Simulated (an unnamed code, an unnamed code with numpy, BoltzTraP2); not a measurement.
# NaH: polar coupling, polarons and model mobilities

Wanted: Fröhlich constants, polaron energies and a first estimate of mobilities in NaH. The cell was relaxed beforehand at this level; its volume lies 5.3 % under that of the starting entry.

Calculated with the unnamed code; DFT PBEsol, scalar-relativistic, plane waves, PAW.

Most raw output is cut from this account.

**1. The starting structure**

Symmetry: Fm-3m, No. 225, cubic system. Conventional cell: a = 4.791 Å, b = 4.791 Å, c = 4.791 Å, α = 90.00°, β = 90.00°, γ = 90.00°. Nearest to Na lie 6 H at 2.40 Å. H has 6 Na at 2.40 Å nearest. Farther neighbours are not listed.

**2. Tighter thresholds**

The runs that follow take small differences, which need a base closer to rest than an ordinary relaxation gives.

input.yaml reads:

```yaml
crystal:
  lattice:
    - [0.0, 2.3956887567, 2.3956887567]
    - [2.3956887567, 0.0, 2.3956887567]
    - [2.3956887567, 2.3956887567, 0.0]
  atoms:
    - { symbol: Na, position: [0.0, 0.0, 0.0] }
    - { symbol: H, position: [0.5, 0.5, 0.5] }
kpoints:
  mp_grid: { grid: [8, 8, 8] }
hamiltonian:
  xc: pbesol
scf:
  occupations: { method: fixed }
output:
  forces: true
  stress: true
  eigenvalues: true
relax:
  adjacent_minimum: "off"
  f_tol: 0.001
  max_steps: 60
  cell: { stress_tol: 0.01 }
```

Run with:

```
> dft run input.yaml --threads 2 --pin off --max-ram 5120MiB --backend cpu --events-out ev --progress --plain --runs-dir out
```

It took 0.67 s on 2 threads of Arm Neoverse V2, shared host; peak memory 0.25 GiB.

Little changed from the start: no atom moved by 0.005 Å and no cell edge by 0.1 %.

Numbers from this step:

| Quantity | Value |
| --- | --- |
| free energy | -1491.9106 eV |
| pressure | 0.005401 GPa |
| energy per atom | -745.9553 eV |
| volume per atom | 13.75 Å³ |
| VBM k | 0.25, -0.5, -0.25 |
| CBM k | 0, 0, -0.5 |
| gap on the ground-state mesh | 3.607 eV |
| direct gap on the ground-state mesh | 4.518 eV |

**3. Effective masses**

Central differences along 13 directions give the curvature at each extremum. Two step lengths are used, which the caption names.

input.yaml, the sections that differ from step 2:

```yaml
scf:
  occupations: { method: gaussian, width: 0.01 }
  n_extra_bands: 8
output:
  eigenvalues: true
  eigenstates:
    kpoints:
      - [0.0, 0.0, -0.5]
      - [0.0, 0.003050286, -0.496949714]
      - [0.003050286, 0.0, -0.496949714]
      - [0.003050286, 0.003050286, -0.5]
      - [0.002156878, 0.002156878, -0.495686245]
      - [-0.002156878, 0.002156878, -0.5]
      - [0.002156878, 0.004313755, -0.497843122]
      - [-0.002156878, 0.0, -0.497843122]
      [... 151 more points cut here ...]
checkpoint:
  read: start.run
  write: ck
  compress: false
  write_wavefunctions: false
  write_every: 100000
# crystal, kpoints, hamiltonian: as in step 2
# relax: removed
```

It took 0.94 s on 2 threads; peak memory 0.25 GiB; 1.7 s of CPU time.

This step gave:

```
gap                             : 3.607 eV
least direct gap at the extrema : 4.518 eV
```

Principal masses from central differences at 0.008 and 0.03 1/Å; none where several bands meet, where no mass tensor could be fitted or where the gap at the point is too small for a parabola. Band extrema:

| band | point | k1 | k2 | k3 | valleys in the zone | degeneracy | E - E_VBM (eV) | direct gap there (eV) | m1 (m_e) | m2 (m_e) | m3 (m_e) | DOS mass of one valley (m_e) | conductivity mass (m_e) | non-parabolicity (1/eV) |
| --- | --- | --- | --- | --- | --- | --- | --- | --- | --- | --- | --- | --- | --- | --- |
| conduction | L | 0 | 0 | -0.5 | 4 | 1 | 3.607 | 4.518 | 0.223 | 0.999 | 0.999 | 0.606 | 0.462 | - |
| conduction | X | 0 | -0.5 | -0.5 | 3 | 1 | 4.459 | 4.646 | 0.328 | 1.17 | 1.17 | 0.768 | 0.632 | - |
| valence | W | 0.25 | -0.5 | -0.25 | 6 | 1 | 0 | 5.868 | 1.08 | 1.08 | 3.37 | 1.58 | 1.4 | - |

The refined gap is 3.607 eV, within a few meV of the value on the ground-state mesh.

**4. Deformation potentials**

Levels of different cells share no zero. Differences between bands need none; single edges are taken against the potential at the nuclei and a deep semicore band.

This step: DFT PBEsol, scalar-relativistic, plane waves, PAW (unnamed code with numpy post-processing).

Numbers from this step:

- bulk modulus: 24 GPa
- conduction volume potential: 0.008 eV, from the deepest semicore band
- valence volume potential: 1.566 eV, from the deepest semicore band
- C11: 47.3 GPa
- C12: 12.3 GPa
- C44: 22.4 GPa
- Ξu of the L valleys: -8.946 eV, Herring-Vogt Xi_u of that conduction valley
- effective acoustic potentials: 5.82 eV, electrons, as the scattering model takes them: the volume part, with a shear part where a uniaxial potential or b and d were obtained; below cubic symmetry the r.m.s. over the strain directions that were run, each counted once
- volume deformation potential of the gap: -1.559 eV, dE_gap/dlnV
- pressure coefficient of the gap: 65.1 meV/GPa

Central differences at +-0.005; hydro per unit volume strain; trig: xy = yz = xz; mean over a degenerate set; potential at the nuclei: smooth potential under a Gaussian of 0.2 Å, mean over atoms; neither reference gives absolute potentials. Deformation, by row:

```
strain        band  point  kx (Å⁻¹)  ky (Å⁻¹)  kz (Å⁻¹)  dE/d(strain), from the electrostatic potential at the nuclei (eV)  the same from the deepest semicore band (eV)  lowest branch less the mean (eV)  highest branch less the mean (eV)
 hydro  conduction      L    -0.656     0.656    -0.656                                                             -0.411                                         0.008                                 -                                  -
 hydro     valence      W    -1.311    -0.656         0                                                              1.148                                         1.566                                 -                                  -
    zz  conduction      L    -0.656     0.656    -0.656                                                             -0.414                                         0.007                                 -                                  -
    zz     valence      W    -1.311    -0.656         0                                                              0.704                                         1.125                                 -                                  -
    zz     valence      W    -1.311         0    -0.656                                                              2.027                                         2.449                                 -                                  -
  trig  conduction      L    -0.656     0.656    -0.656                                                              5.962                                         5.964                                 -                                  -
  trig  conduction      L    -0.656    -0.656    -0.656                                                             -17.89                                        -17.89                                 -                                  -
  trig     valence      W    -1.311    -0.656         0                                                             -0.002                                        -0.001                                 -                                  -
```

One per cent more volume, by uniform scaling, moves the gap of 3.61 eV by -16 meV.

**5. Linear response at Γ**

Polar scattering is set by the two dielectric constants and the longitudinal optical modes, which linear response at the zone centre gives.

This step: DFT PBEsol, scalar-relativistic, plane waves, PAW (unnamed code).

input.yaml, the sections that differ from step 3:

```yaml
scf:
  occupations: { method: fixed }
output:
  eigenvalues: true
phonons:
  method: dfpt
  dielectric: true
  rigid_motions: translations
# crystal, kpoints, hamiltonian: as in step 3
# checkpoint: removed
```

Run time: 6 s. Hardware: 2 threads; peak memory 0.34 GiB; 11 s of CPU time.

Numbers from this step:

```yaml
gamma_frequencies: 0, 0, 0, 519.4, 519.4, 519.4 cm⁻¹ (negative: imaginary), no LO-TO term
point_group: m-3m
```

ε∞:

```
3.25 0.00 0.00
0.00 3.25 0.00
0.00 0.00 3.25
```

ε₀ (ions relaxed, fixed cell):

```
9.57 0.00 0.00
0.00 9.57 0.00
0.00 0.00 9.57
```

Born charge (rows field, columns displacement) (e), principal values of the symmetric part by kind of site:

```
atom  atoms with these values      low   middle     high     mean
 Na1                        1   0.9594   0.9594   0.9594   0.9594
  H2                        1  -0.9594  -0.9594  -0.9594  -0.9594
```

In full for Na1:

```
0.9594 0.0000 0.0000
0.0000 0.9594 0.0000
0.0000 0.0000 0.9594
```

Transverse modes. Infrared lines, with heights relative to the strongest:

```
position (cm⁻¹)  label  IR intensity ((D/A)^2/amu), degenerate modes summed, relative
            519    T1u                                                            100
```

No LO-TO term; unit eigenvectors of the mass-weighted matrix. Modes at Γ, with each element's share of the kinetic energy:

```csv
mode,frequency (cm⁻¹),symmetry,Na %,H %
1,0.0,T1u,96,4
2,0.0,T1u,96,4
3,0.0,T1u,96,4
4,519.4,T1u,4,96
5,519.4,T1u,4,96
6,519.4,T1u,4,96
```

Displacements in mode 5 (519.4 cm⁻¹), the largest set to 1:
```
Na1  0.00 -0.01 -0.04
H2   0.00  0.18  1.00
```

The ions raise the dielectric constant from 3.25 to 9.57, as means over the axes. At Γ itself the modes leave out the LO-TO term; with it the longitudinal polar modes lie above their transverse partners.

**6. Polaron and mobility models**

The masses and dielectric data now enter closed formulas: Feynman's polaron for polar coupling, and, with the potentials and the stiffness, relaxation times for acoustic, polar and impurity scattering.

This step: DFT PBEsol, scalar-relativistic, plane waves, PAW (unnamed code with numpy post-processing).

This step gave:

```yaml
electron_hydrogenic_level: 68.6 meV, effective-mass donor or acceptor, conductivity mass and static constant
electron_bohr_radius: 11 Å
froehlich_estimate_of_the_gap_shift: -507 meV, zero-point, weak-coupling estimate
```

Parabolic valleys; elastic rates added, polar scattering with in-scattering (Rode's ladder). Electrons at 300 K, model:

| n = N_ionised (cm^-3) | mobility (cm²/Vs) | \|S\| (uV/K) | conductivity (S/cm) | power factor (uW/cm K²) |
| --- | --- | --- | --- | --- |
| 1.00e15 | 219 | 1102 | 0.0351 | 0.0426 |
| 1.00e16 | 214 | 906 | 0.343 | 0.282 |
| 1.00e17 | 193 | 715 | 3.09 | 1.58 |
| 1.00e18 | 141 | 530 | 22.6 | 6.37 |
| 1.00e19 | 90.4 | 337 | 145 | 16.5 |
| 1.00e20 | 68.9 | 137 | 1100 | 20.8 |

Parabolic valleys; elastic rates added, polar scattering with in-scattering (Rode's ladder). Holes at 300 K, model:

```
n = N_ionised (cm^-3)  mobility (cm²/Vs)  |S| (uV/K)  conductivity (S/cm)  power factor (uW/cm K²)
              1.00e15               83.4        1272               0.0134                   0.0216
              1.00e16               82.3        1075                0.132                    0.152
              1.00e17               76.1         881                 1.22                    0.946
              1.00e18               56.3         696                 9.02                     4.36
              1.00e19               30.4         507                 48.8                     12.5
              1.00e20               22.5         292                  360                     30.7
```

Isotropic Froehlich model, one effective LO mode; binding, v, w, mass and radius near 0 K, while the mobility takes v and w at 300 K. Polarons, by row:

```csv
carrier,Froehlich alpha,alpha hw (meV),Feynman binding energy (meV),v,w,model mass v²/w² (band masses),radius (Å),Hellwarth mobility at 300 K (cm²/Vs)
electron,1.75,194,199,3.16,2.71,1.36,14.2,94.8
hole,2.83,313,327,3.35,2.53,1.75,6.77,14.8
```

300 K, model. Table of mobility by carriers; values in cm²/Vs:

```csv
carriers (cm^-3),"electron, mobility","hole, mobility"
1.0e15,219,83.4
1.0e16,214,82.3
1.0e17,193,76.1
1.0e18,141,56.3
1.0e19,90.4,30.4
1.0e20,68.9,22.5
```

Models at n = N_ionised = 1e16 cm^-3; no intervalley or optical deformation scattering. Electron mobility against temperature; values in cm²/Vs:

```csv
temperature (K),Hellwarth polaron,acoustic,polar optical,impurity,total
100,1.9e5,2200,2.7e6,8870,1370
150,3750,1200,38700,14300,908
200,571,779,4640,20200,575
300,94.8,424,522,33200,214
400,40.5,275,163,47700,95.8
500,24.8,197,77.3,63300,53
700,14.4,119,31.9,97600,24.5
```

Models at n = N_ionised = 1e16 cm^-3; no intervalley or optical deformation scattering. Table of hole mobility by temperature; values in cm²/Vs:

| temperature (K) | Hellwarth polaron | acoustic | polar optical | impurity | total |
| --- | --- | --- | --- | --- | --- |
| 100 | 29200 | 2370 | 5.4e5 | 4040 | 1100 |
| 150 | 587 | 1290 | 7890 | 6620 | 758 |
| 200 | 89.3 | 839 | 947 | 9460 | 375 |
| 300 | 14.8 | 456 | 107 | 15800 | 82.3 |
| 400 | 6.28 | 297 | 33.2 | 22800 | 29.1 |
| 500 | 3.84 | 212 | 15.8 | 30500 | 14.5 |
| 700 | 2.26 | 128 | 6.5 | 47300 | 6.15 |

Formulas: α = (e²/4πε₀ħ)(1/ε∞ − 1/ε₀)√(m/2ħω) with the density-of-states mass of one valley; Feynman's variational v and w at temperature (Ōsaka), with Hellwarth's mobility on the conductivity mass; acoustic rate ∝ D² kT g(E)/C; Brooks–Herring impurities; elastic rates added at each energy, and the polar term solved with its in-scattering on Rode's ladder of energies E ± ħω; hydrogenic level 13.6 eV · m/ε₀² on the conductivity mass. The relaxation-time rows were computed again from the same inputs, since a first pass had left out the in-scattering and read low.

The models took:

| Quantity | Value |
| --- | --- |
| masses from | DFT PBEsol, scalar-relativistic, plane waves, PAW  |
| coupling from | DFT PBEsol, scalar-relativistic, plane waves, PAW  |
| ε∞ | 3.251  |
| ε static | 9.573  |
| LO energy | 110.5 meV, effective (Hellwarth-Biaggio B) |
| longitudinal modulus | 51.2 GPa |
| potential reference | deepest semicore band  |
| electron DOS mass | 0.606 m_e, one valley and band |
| electron conductivity mass | 0.462 m_e |
| electron valleys or bands | 4  |
| electron deformation potential | 5.82 eV (0.5 at least) |
| hole DOS mass | 1.58 m_e, one valley and band |
| hole conductivity mass | 1.4 m_e |
| hole valleys or bands | 6  |
| hole deformation potential | 1.57 eV (0.5 at least) |

**7. Outcome**

| Property | Result |
| --- | --- |
| electron polaron | α = 1.75, binding 199 meV, Hellwarth mobility (polar modes) 94.8 cm²/Vs at 300 K |
| hole polaron | α = 2.83, binding 327 meV, Hellwarth mobility (polar modes) 14.8 cm²/Vs at 300 K |
| electron mobility, model, 300 K, 1e17 cm⁻³ | 193 cm²/Vs |
| hole mobility, model, 300 K, 1e17 cm⁻³ | 76.1 cm²/Vs |
| electron hydrogenic level | 68.6 meV, effective-mass donor or acceptor, conductivity mass and static constant |
| electron bohr radius | 11 Å |
| Fröhlich estimate of the gap shift | -507 meV, zero-point, weak-coupling estimate |

**Reading.** The relaxation-time mobilities include in-scattering, computed again from the inputs after a first pass without it. Both carriers couple with intermediate strength, and form large polarons of raised mass. The continuum model cannot tell whether a carrier traps itself on a few atoms, as holes do in many halides and oxides. Two models stand side by side: the polaron model dresses the carrier and counts polar modes alone, while the relaxation-time model keeps the bare mass and adds acoustic and impurity scattering, so their mobilities need not agree. Hellwarth's formula also reads low where kT is well under the phonon energy, by about 3kT/2ħω. For electrons at 300 K and 1e16 cm⁻³ the acoustic scattering limits the model's mobility. For holes at 300 K and 1e16 cm⁻³ the polar optical scattering limits the model's mobility. These are closed-form models on parabolic, isotropic bands, good for trends. They leave out intervalley, optical deformation and piezoelectric scattering, so where polar coupling is weak the mobilities can be several times too high, for holes up to ten times. Semilocal functionals usually give gaps that are too small, and light masses that are too light along with them.

[Launcher and loader lines and one remark on files are left out of these logs.]

[Logs are printed without paths, hosts, clocks, repeated set-up lines and the standing remarks that a program may print on its own settings, such as how far it seeks lower states.]

[Hosts, paths, dates, database ids (printed as entryN), source tags and the programs' standing remarks are cut or masked in the printed files.]
